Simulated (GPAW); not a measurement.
## Mo L₃ ELNES/XANES of MoSe2 (R3m) from DFT

Aim: the dependence of the Mo L₃ near-edge features of MoSe2 (R3m) on volume.

Calculated with GPAW 26.7.0; X-ray absorption from dipole matrix elements to empty bands, plane-wave PAW LDA.

This is a report of a sequence of runs, with most program output left out.

## (1) Starting point

Symmetry: R3m, No. 160, trigonal system. The conventional cell has a = 3.292 Å, b = 3.292 Å, c = 19.392 Å, α = 90.00°, β = 90.00°, γ = 120.00°. Mo has 6 Se at 2.49 Å nearest. Nearest to Se lie 3 Mo at 2.49 Å. Nearest to Se lie 3 Mo at 2.49 Å. Farther neighbours and most contacts between anions are not listed.

## (2) The field without a hole

A plain self-consistent run shows whether there is a gap, which decides the set-up of the core-hole run.

Contents of scf.py:

```python
import numpy as np
from ase import Atoms
from ase.parallel import parprint, paropen
from gpaw import GPAW, PW, FermiDirac, Mixer, MixerDif, setup_paths
from gpaw.test import gen
setup_paths.insert(0, '.')
gen('Mo', name='nch2p', xcname='LDA', corehole=(2, 1, 0), write_xml=True)
from gpaw.mpi import world
world.barrier()

atoms = Atoms('MoSe2',
    cell=[[1.64600095, 0.95031909, 6.464],
     [-1.64600095, 0.95031909, 6.464],
     [0, -1.90063818, 6.464]],
    scaled_positions=[[0.3333, 0.3333, 0.3333],
     [0.5833, 0.5833, 0.5833],
     [0.74963333, 0.74963333, 0.74963333]],
    pbc=True)
atoms.calc = calc = GPAW(legacy_gpaw=True, mode=PW(430, force_complex_dtype=True), xc='LDA', setups={0: 'nch2p'},
    kpts={'size': (9, 9, 9), 'gamma': True}, occupations=FermiDirac(0.05),
    charge=0, mixer=Mixer(0.1, 5, 50), maxiter=150,
    convergence={'density': 0.0001, 'eigenstates': 1e-6}, txt='scf.txt')
energy = atoms.get_potential_energy() + calc.get_reference_energy()
ef = calc.get_fermi_level()
out = dict(energy=energy, fermi=ef, forces=atoms.get_forces().tolist())
parprint(f'all-electron energy {energy:.4f} eV, Fermi level {ef:.4f} eV')
ev = np.array([[calc.get_eigenvalues(k, s) for k in range(len(calc.get_ibz_k_points()))] for s in range(calc.get_number_of_spins())])
out['homo'], out['lumo'], out['counts'] = ev[ev < ef].max(), ev[ev > ef].min(), sorted(set((ev < ef).sum((0, 2)).tolist()))
out['filled'] = (ev[:, 0] < ef).sum(1).tolist()
import json
with paropen('out.json', 'w') as f:
    json.dump(out, f)
```

Started as:

```bash
$ OMP_NUM_THREADS=1 mpirun -n 4 gpaw python scf.py
```

Run time: 1.8 min. Hardware: 4 MPI ranks of Arm Neoverse V1, shared host; peak memory 0.25 GiB; 7.2 min of CPU time.

The mesh shows a gap of 0.84 eV, so the hole is first treated in a charged cell, without the excited electron.

## (3) Reference energy of the supercell

The photon energy needs a difference of total energies, so the cell and mesh of the coming hole run are first run without a hole.

scf.py: that of step 2 with these lines changed.

```diff
@@ -10,12 +10,18 @@
 
-atoms = Atoms('MoSe2',
-    cell=[[1.64600095, 0.95031909, 6.464],
-     [-1.64600095, 0.95031909, 6.464],
-     [0, -1.90063818, 6.464]],
-    scaled_positions=[[0.3333, 0.3333, 0.3333],
-     [0.5833, 0.5833, 0.5833],
-     [0.74963333, 0.74963333, 0.74963333]],
+atoms = Atoms('Mo3Se6',
+    cell=[[-4.93800284, -2.85095727, 0],
+     [4.93800284, -2.85095727, 0],
+     [1.64600095, 0.95031909, 6.464]],
+    scaled_positions=[[0.3333, 0, 0.9999],
+     [0.99996667, 0.33333333, 0.9999],
+     [0.66663333, 0.66666667, 0.9999],
+     [0.5833, 0, 0.7499],
+     [0.24996667, 0.33333333, 0.7499],
+     [0.91663333, 0.66666667, 0.7499],
+     [0.74963333, 0, 0.2489],
+     [0.4163, 0.33333333, 0.2489],
+     [0.08296667, 0.66666667, 0.2489]],
     pbc=True)
 atoms.calc = calc = GPAW(legacy_gpaw=True, mode=PW(430, force_complex_dtype=True), xc='LDA', setups={0: 'nch2p'},
-    kpts={'size': (9, 9, 9), 'gamma': True}, occupations=FermiDirac(0.05),
+    kpts={'size': (4, 4, 3), 'gamma': True}, occupations=FermiDirac(0.02),
     charge=0, mixer=Mixer(0.1, 5, 50), maxiter=150,
```

Elapsed: 37 s, on 4 MPI ranks; peak memory 0.25 GiB; 2.5 min of CPU time.

Reference energy: -726231.409 eV with the cores included.

## (4) Spectrum with FCH, Mo atom 1

The holes are 5.7 Å apart. In GPAW the data set carries the hole's charge, so charge=0 means a charged cell and charge=-1 a neutral one. The excited electron is left out and a uniform background balances the charge. After the field has converged, empty bands are computed with the density fixed and the dipole matrix elements are summed.

The absorber has 6 Se at 2.49 Å (trigonal prismatic, site symmetry 3m).

Contents of xas.py:

```python
import numpy as np
from ase import Atoms
from ase.parallel import parprint, paropen
from gpaw import GPAW, PW, FermiDirac, Mixer, MixerDif, setup_paths
from gpaw.test import gen
setup_paths.insert(0, '.')
gen('Mo', name='fch2p', xcname='LDA', corehole=(2, 1, 1), write_xml=True)
from gpaw.mpi import world
world.barrier()

atoms = Atoms('Mo3Se6',
    cell=[[-4.93800284, -2.85095727, 0],
     [4.93800284, -2.85095727, 0],
     [1.64600095, 0.95031909, 6.464]],
    scaled_positions=[[0.3333, 0, 0.9999],
     [0.99996667, 0.33333333, 0.9999],
     [0.66663333, 0.66666667, 0.9999],
     [0.5833, 0, 0.7499],
     [0.24996667, 0.33333333, 0.7499],
     [0.91663333, 0.66666667, 0.7499],
     [0.74963333, 0, 0.2489],
     [0.4163, 0.33333333, 0.2489],
     [0.08296667, 0.66666667, 0.2489]],
    pbc=True)
atoms.calc = calc = GPAW(legacy_gpaw=True, mode=PW(430, force_complex_dtype=True), xc='LDA', setups={0: 'fch2p'},
    kpts={'size': (4, 4, 3), 'gamma': True}, occupations=FermiDirac(0.02),
    charge=0, mixer=Mixer(0.1, 5, 50), maxiter=150,
    convergence={'density': 0.0001, 'eigenstates': 1e-6}, txt='scf.txt')
energy = atoms.get_potential_energy() + calc.get_reference_energy()
ef = calc.get_fermi_level()
out = dict(energy=energy, fermi=ef, forces=atoms.get_forces().tolist())
parprint(f'all-electron energy {energy:.4f} eV, Fermi level {ef:.4f} eV')
ev = np.array([[calc.get_eigenvalues(k, s) for k in range(len(calc.get_ibz_k_points()))] for s in range(calc.get_number_of_spins())])
out['homo'], out['lumo'], out['counts'] = ev[ev < ef].max(), ev[ev > ef].min(), sorted(set((ev < ef).sum((0, 2)).tolist()))
out['filled'] = (ev[:, 0] < ef).sum(1).tolist()

from ase.units import Ha
from gpaw.xas import dipole_matrix_elements
nb = int(calc.get_number_of_electrons() / 2) + 126
top, nb = nb, nb + 8 + nb // 12
nscf = calc.fixed_density(kpts={'size': (5, 5, 4), 'gamma': True}, nbands=nb,
    convergence={'bands': top, 'eigenstates': 5e-3}, maxiter=60, txt='nscf.txt')
cell = atoms.cell.array
ops = [cell.T @ U.T @ np.linalg.inv(cell.T) for U in nscf.wfs.kd.symmetry.op_scc]
filled = [39]  # bands filled in the ground state, by spin
E = np.arange(-6, 34, 0.1)
fwhm = np.interp(E, [4, 25], [1.78, 3.5])
Y, X, zero, highest = 0, 0, 1e9, 1e9
for spin in range(nscf.get_number_of_spins()):
    wfs = nscf.wfs
    mine = wfs.bd.get_slice()  # this rank's bands
    A = dipole_matrix_elements(wfs.setups[0])
    eps = np.zeros((wfs.kd.nibzkpts, nb))
    d = np.zeros((3, A.shape[1], wfs.kd.nibzkpts, nb), complex)
    for kpt in wfs.kpt_u:
        if kpt.s == spin and 0 in kpt.P_ani:
            eps[kpt.k, mine] = kpt.eps_n * Ha
            d[:, :, kpt.k, mine] = (kpt.weight * wfs.nspins / 2) ** 0.5 * np.inner(A, kpt.P_ani[0])
    world.sum(eps)
    world.sum(d)
    T = np.einsum('amkn,bmkn->abkn', d, d.conj()).real
    T = sum(np.einsum('ai,ijkn,bj->abkn', R, T, R) for R in ops) / len(ops)
    empty = np.ones_like(eps, bool) & (np.arange(nb) >= filled[spin])
    zero, highest = min(zero, eps[empty].min()), min(highest, eps[:, top - 1].min())
    lines = [(eps, T, empty)] if spin == 0 else lines + [(eps, T, empty)]
for eps, T, empty in lines:
    f = np.einsum('aakn->akn', T).reshape(3, -1)
    x = eps.ravel() - zero
    w = np.interp(x, E, fwhm) / 2.35482
    g = np.exp(-0.5 * ((E[:, None] - x) / w) ** 2) / (w * (2 * np.pi) ** 0.5)
    Y = Y + (f * empty.ravel()) @ g.T
    X = X + (f * ~empty.ravel()) @ g.T
out.update(E=E.round(2).tolist(), xas=Y.tolist(), xes=X.tolist(), zero=zero, valid=highest - zero, nk=len(eps), nb=nb)
for i in range(0, len(E), 10):
    parprint(f'{E[i]:7.2f}', *(f'{v:10.3e}' for v in Y[:, i]))
import json
with paropen('out.json', 'w') as f:
    json.dump(out, f)
```

Started as:

```bash
$ OMP_NUM_THREADS=1 mpirun -n 4 gpaw python xas.py
```

Run time: 3.6 min. Hardware: 4 MPI ranks; peak memory 0.52 GiB.

The Mo L₃ spectrum, Mo atom 1, full core hole (charged cell) (energy from the lowest empty level; intensity scaled to a mean of 1 over the first 20 eV; polarised curves are means over the symmetry-equivalent atoms):

```tsv
E (eV)	isotropic	ε ⊥ c	ε ∥ c
-2.0	0.01	0.01	0.01
-1.5	0.06	0.06	0.06
-1.0	0.28	0.30	0.25
-0.5	0.96	1.03	0.80
0.0	2.21	2.39	1.85
0.5	3.71	3.95	3.24
1.0	4.69	4.83	4.42
1.5	4.61	4.51	4.80
2.0	3.75	3.46	4.34
2.5	2.66	2.30	3.38
3.0	1.72	1.41	2.35
3.5	1.01	0.80	1.43
4.0	0.51	0.42	0.70
4.5	0.26	0.25	0.29
5.0	0.21	0.25	0.13
5.5	0.25	0.32	0.11
6.0	0.32	0.40	0.16
6.5	0.40	0.48	0.24
7.0	0.48	0.55	0.35
7.5	0.57	0.62	0.45
8.0	0.64	0.68	0.54
8.5	0.68	0.72	0.60
9.0	0.70	0.73	0.63
9.5	0.69	0.71	0.63
10.0	0.66	0.68	0.63
10.5	0.63	0.64	0.62
11.0	0.61	0.60	0.62
11.5	0.58	0.57	0.61
12.0	0.57	0.55	0.60
12.5	0.56	0.54	0.59
13.0	0.55	0.54	0.56
13.5	0.53	0.52	0.53
14.0	0.50	0.51	0.50
14.5	0.49	0.49	0.47
15.0	0.48	0.49	0.45
15.5	0.47	0.48	0.46
16.0	0.48	0.48	0.47
16.5	0.49	0.49	0.49
17.0	0.50	0.49	0.52
17.5	0.51	0.50	0.54
18.0	0.53	0.51	0.55
18.5	0.54	0.53	0.56
19.0	0.55	0.54	0.56
19.5	0.56	0.56	0.56
20.0	0.56	0.57	0.56
20.5	0.57	0.57	0.56
21.0	0.57	0.58	0.56
21.5	0.57	0.57	0.56
22.0	0.56	0.56	0.56
22.5	0.55	0.55	0.55
23.0	0.53	0.53	0.54
23.5	0.51	0.51	0.52
24.0	0.49	0.49	0.50
24.5	0.48	0.47	0.48
25.0	0.46	0.46	0.47
25.5	0.46	0.46	0.46
26.0	0.46	0.46	0.46
26.5	0.47	0.47	0.47
27.0	0.48	0.48	0.47
27.5	0.48	0.48	0.48
28.0	0.47	0.47	0.48
28.5	0.47	0.47	0.47
29.0	0.47	0.46	0.47
29.5	0.46	0.46	0.47
30.0	0.46	0.46	0.46
30.5	0.46	0.46	0.46
31.0	0.46	0.46	0.46
31.5	0.46	0.46	0.47
32.0	0.46	0.46	0.47
```

Main maxima below 30 eV (height): 1.2 eV (4.79), 9.0 eV (0.70) and 21.0 eV (0.57). At an L edge the dipole rule selects empty d (and weakly s) states on the absorber, and the strong line at the onset measures the empty part of its d band.

The energy difference (zero at 2546 eV) isn't read as a photon energy: for so heavy an absorber the terms left out (core spin–orbit splitting, the hole's spin, the functional's error) amount to tens of eV or more.

## (5) Supercell without a hole, the energy reference

The cell changes for the next run, so it gets a reference energy of its own.

The cell differs from the one that the last finished run ended in (a 5.702 → 5.586 Å, b 5.702 → 5.586 Å, c 6.738 → 6.600 Å).

scf.py: that of step 3 with these lines changed.

```diff
@@ -11,5 +11,5 @@
 atoms = Atoms('Mo3Se6',
-    cell=[[-4.93800284, -2.85095727, 0],
-     [4.93800284, -2.85095727, 0],
-     [1.64600095, 0.95031909, 6.464]],
+    cell=[[-4.83719899, -2.79275814, 0],
+     [4.83719899, -2.79275814, 0],
+     [1.61239966, 0.93091938, 6.33204461]],
     scaled_positions=[[0.3333, 0, 0.9999],
```

Started as:

```bash
$ OMP_NUM_THREADS=1 mpirun -n 4 gpaw python scf.py
```

The job ended after 36 s (4 MPI ranks; peak memory 0.25 GiB).

Reference energy: -726231.098 eV with the cores included.

## (6) Spectrum with FCH, Mo atom 1

Shorter bonds are expected to push antibonding states and scattering resonances up, and longer ones down; the cell is scaled to test that.

Changed against the first core-hole run: volume scale from 1 to 0.94.

xas.py: that of step 4 with these lines changed.

```diff
@@ -11,5 +11,5 @@
 atoms = Atoms('Mo3Se6',
-    cell=[[-4.93800284, -2.85095727, 0],
-     [4.93800284, -2.85095727, 0],
-     [1.64600095, 0.95031909, 6.464]],
+    cell=[[-4.83719899, -2.79275814, 0],
+     [4.83719899, -2.79275814, 0],
+     [1.61239966, 0.93091938, 6.33204461]],
     scaled_positions=[[0.3333, 0, 0.9999],
@@ -38,3 +38,3 @@
 from gpaw.xas import dipole_matrix_elements
-nb = int(calc.get_number_of_electrons() / 2) + 126
+nb = int(calc.get_number_of_electrons() / 2) + 120
 top, nb = nb, nb + 8 + nb // 12
```

Started as:

```bash
$ OMP_NUM_THREADS=1 mpirun -n 4 gpaw python xas.py
```

Elapsed: 3.2 min, on 4 MPI ranks; peak memory 0.49 GiB; 13 min of CPU time.

```tsv
E (eV)	first run	this run
-2.0	0.01	0.01
-1.0	0.28	0.23
0.0	2.21	1.90
1.0	4.69	4.33
2.0	3.75	3.76
3.0	1.72	1.92
4.0	0.51	0.73
5.0	0.21	0.24
6.0	0.32	0.30
7.0	0.48	0.46
8.0	0.64	0.64
9.0	0.70	0.72
10.0	0.66	0.70
11.0	0.61	0.64
12.0	0.57	0.59
13.0	0.55	0.56
14.0	0.50	0.53
15.0	0.48	0.49
16.0	0.48	0.48
17.0	0.50	0.49
18.0	0.53	0.51
19.0	0.55	0.53
20.0	0.56	0.54
21.0	0.57	0.55
22.0	0.56	0.56
23.0	0.53	0.54
24.0	0.49	0.51
25.0	0.46	0.47
26.0	0.46	0.45
27.0	0.48	0.45
28.0	0.47	0.46
29.0	0.47	0.46
30.0	0.46	0.45
31.0	0.46	0.44
32.0	0.46	0.44
```

Against the first run the r.m.s. difference is 8 %. The highest intensity below 24 eV goes from 1.2 eV (4.79) to 1.4 eV (4.50).

The photon energy of the zero moves by -0.10 eV.

## (7) Supercell without a hole, the energy reference

The cell differs from the one that the last finished run ended in (a 5.586 → 5.644 Å, b 5.586 → 5.644 Å, c 6.600 → 6.670 Å).

scf.py: that of step 5 with these lines changed.

```diff
@@ -11,5 +11,5 @@
 atoms = Atoms('Mo3Se6',
-    cell=[[-4.83719899, -2.79275814, 0],
-     [4.83719899, -2.79275814, 0],
-     [1.61239966, 0.93091938, 6.33204461]],
+    cell=[[-4.88812061, -2.82215775, 0],
+     [4.88812061, -2.82215775, 0],
+     [1.62937354, 0.94071925, 6.39870261]],
     scaled_positions=[[0.3333, 0, 0.9999],
```

Started as:

```bash
$ OMP_NUM_THREADS=1 mpirun -n 4 gpaw python scf.py
```

Elapsed: 33 s, on 4 MPI ranks; peak memory 0.25 GiB.

Reference energy: -726231.335 eV with the cores included.

## (8) Spectrum with FCH, Mo atom 1

Changed against the first core-hole run: volume scale from 1 to 0.97.

xas.py: that of step 6 with these lines changed.

```diff
@@ -11,5 +11,5 @@
 atoms = Atoms('Mo3Se6',
-    cell=[[-4.83719899, -2.79275814, 0],
-     [4.83719899, -2.79275814, 0],
-     [1.61239966, 0.93091938, 6.33204461]],
+    cell=[[-4.88812061, -2.82215775, 0],
+     [4.88812061, -2.82215775, 0],
+     [1.62937354, 0.94071925, 6.39870261]],
     scaled_positions=[[0.3333, 0, 0.9999],
@@ -38,3 +38,3 @@
 from gpaw.xas import dipole_matrix_elements
-nb = int(calc.get_number_of_electrons() / 2) + 120
+nb = int(calc.get_number_of_electrons() / 2) + 123
 top, nb = nb, nb + 8 + nb // 12
```

Started as:

```bash
$ OMP_NUM_THREADS=1 mpirun -n 4 gpaw python xas.py
```

Wall time 3.2 min (4 MPI ranks); peak memory 0.5 GiB.

```tsv
E (eV)	first run	this run
-2.0	0.01	0.01
-1.0	0.28	0.26
0.0	2.21	2.05
1.0	4.69	4.52
2.0	3.75	3.76
3.0	1.72	1.83
4.0	0.51	0.62
5.0	0.21	0.22
6.0	0.32	0.31
7.0	0.48	0.47
8.0	0.64	0.64
9.0	0.70	0.71
10.0	0.66	0.68
11.0	0.61	0.62
12.0	0.57	0.58
13.0	0.55	0.55
14.0	0.50	0.52
15.0	0.48	0.48
16.0	0.48	0.48
17.0	0.50	0.49
18.0	0.53	0.52
19.0	0.55	0.54
20.0	0.56	0.55
21.0	0.57	0.56
22.0	0.56	0.56
23.0	0.53	0.54
24.0	0.49	0.50
25.0	0.46	0.47
26.0	0.46	0.45
27.0	0.48	0.46
28.0	0.47	0.47
29.0	0.47	0.46
30.0	0.46	0.45
31.0	0.46	0.45
32.0	0.46	0.45
```

Against the first run the r.m.s. difference is 4 %. The highest intensity below 24 eV stays at 1.2 eV.

The photon energy of the zero moves by -0.04 eV.

## (9) Reference energy of the supercell

The cell differs from the one that the last finished run ended in (a 5.644 → 5.758 Å, b 5.644 → 5.758 Å, c 6.670 → 6.804 Å).

scf.py: that of step 7 with these lines changed.

```diff
@@ -11,5 +11,5 @@
 atoms = Atoms('Mo3Se6',
-    cell=[[-4.88812061, -2.82215775, 0],
-     [4.88812061, -2.82215775, 0],
-     [1.62937354, 0.94071925, 6.39870261]],
+    cell=[[-4.98689714, -2.8791864, 0],
+     [4.98689714, -2.8791864, 0],
+     [1.66229905, 0.9597288, 6.52800416]],
     scaled_positions=[[0.3333, 0, 0.9999],
```

Started as:

```bash
$ OMP_NUM_THREADS=1 mpirun -n 4 gpaw python scf.py
```

It took 40 s on 4 MPI ranks; peak memory 0.26 GiB.

Reference energy: -726231.346 eV with the cores included.

## (10) Spectrum with FCH, Mo atom 1

Changed against the first core-hole run: volume scale from 1 to 1.03.

xas.py: that of step 8 with these lines changed.

```diff
@@ -11,5 +11,5 @@
 atoms = Atoms('Mo3Se6',
-    cell=[[-4.88812061, -2.82215775, 0],
-     [4.88812061, -2.82215775, 0],
-     [1.62937354, 0.94071925, 6.39870261]],
+    cell=[[-4.98689714, -2.8791864, 0],
+     [4.98689714, -2.8791864, 0],
+     [1.66229905, 0.9597288, 6.52800416]],
     scaled_positions=[[0.3333, 0, 0.9999],
@@ -38,3 +38,3 @@
 from gpaw.xas import dipole_matrix_elements
-nb = int(calc.get_number_of_electrons() / 2) + 123
+nb = int(calc.get_number_of_electrons() / 2) + 129
 top, nb = nb, nb + 8 + nb // 12
```

Started as:

```bash
$ OMP_NUM_THREADS=1 mpirun -n 4 gpaw python xas.py
```

Run time: 3.8 min. Hardware: 4 MPI ranks; peak memory 0.53 GiB.

```tsv
E (eV)	first run	this run
-2.0	0.01	0.01
-1.0	0.28	0.31
0.0	2.21	2.37
1.0	4.69	4.86
2.0	3.75	3.73
3.0	1.72	1.61
4.0	0.51	0.42
5.0	0.21	0.20
6.0	0.32	0.33
7.0	0.48	0.49
8.0	0.64	0.63
9.0	0.70	0.68
10.0	0.66	0.64
11.0	0.61	0.59
12.0	0.57	0.56
13.0	0.55	0.54
14.0	0.50	0.49
15.0	0.48	0.47
16.0	0.48	0.48
17.0	0.50	0.51
18.0	0.53	0.54
19.0	0.55	0.56
20.0	0.56	0.57
21.0	0.57	0.58
22.0	0.56	0.56
23.0	0.53	0.53
24.0	0.49	0.49
25.0	0.46	0.47
26.0	0.46	0.48
27.0	0.48	0.48
28.0	0.47	0.48
29.0	0.47	0.47
30.0	0.46	0.47
31.0	0.46	0.47
32.0	0.46	0.47
```

The scaled spectrum changes by 4 % r.m.s. The highest intensity below 24 eV stays at 1.2 eV.

The photon energy of the zero moves by +0.04 eV.

## (11) Supercell without a hole, the energy reference

The cell differs from the one that the last finished run ended in (a 5.758 → 5.814 Å, b 5.758 → 5.814 Å, c 6.804 → 6.870 Å).

scf.py: that of step 9 with these lines changed.

```diff
@@ -11,5 +11,5 @@
 atoms = Atoms('Mo3Se6',
-    cell=[[-4.98689714, -2.8791864, 0],
-     [4.98689714, -2.8791864, 0],
-     [1.66229905, 0.9597288, 6.52800416]],
+    cell=[[-5.03485101, -2.90687259, 0],
+     [5.03485101, -2.90687259, 0],
+     [1.67828367, 0.96895753, 6.59077728]],
     scaled_positions=[[0.3333, 0, 0.9999],
```

Started as:

```bash
$ OMP_NUM_THREADS=1 mpirun -n 4 gpaw python scf.py
```

Wall time 40 s (4 MPI ranks); peak memory 0.26 GiB; 2.7 min of CPU time.

Reference energy: -726231.165 eV with the cores included.

(Part 1 of 2 ends here.)

[Logs are printed without paths, hosts, clocks, repeated set-up lines and the standing remarks that a program may print on its own settings, such as how far it seeks lower states.]

[Hosts, paths, dates, database ids (printed as entryN), source tags and the programs' standing remarks are cut or masked in the printed files.]

[Lists of maxima count a maximum above −3 eV only where it reaches 4 % of the highest in the window and stands out from its surroundings by 2 % of it (1.5 % where it reaches 55 %); shoulders and weaker maxima are passed over, and of the rest the first, up to two pre-edge ones and the few strongest are named.]
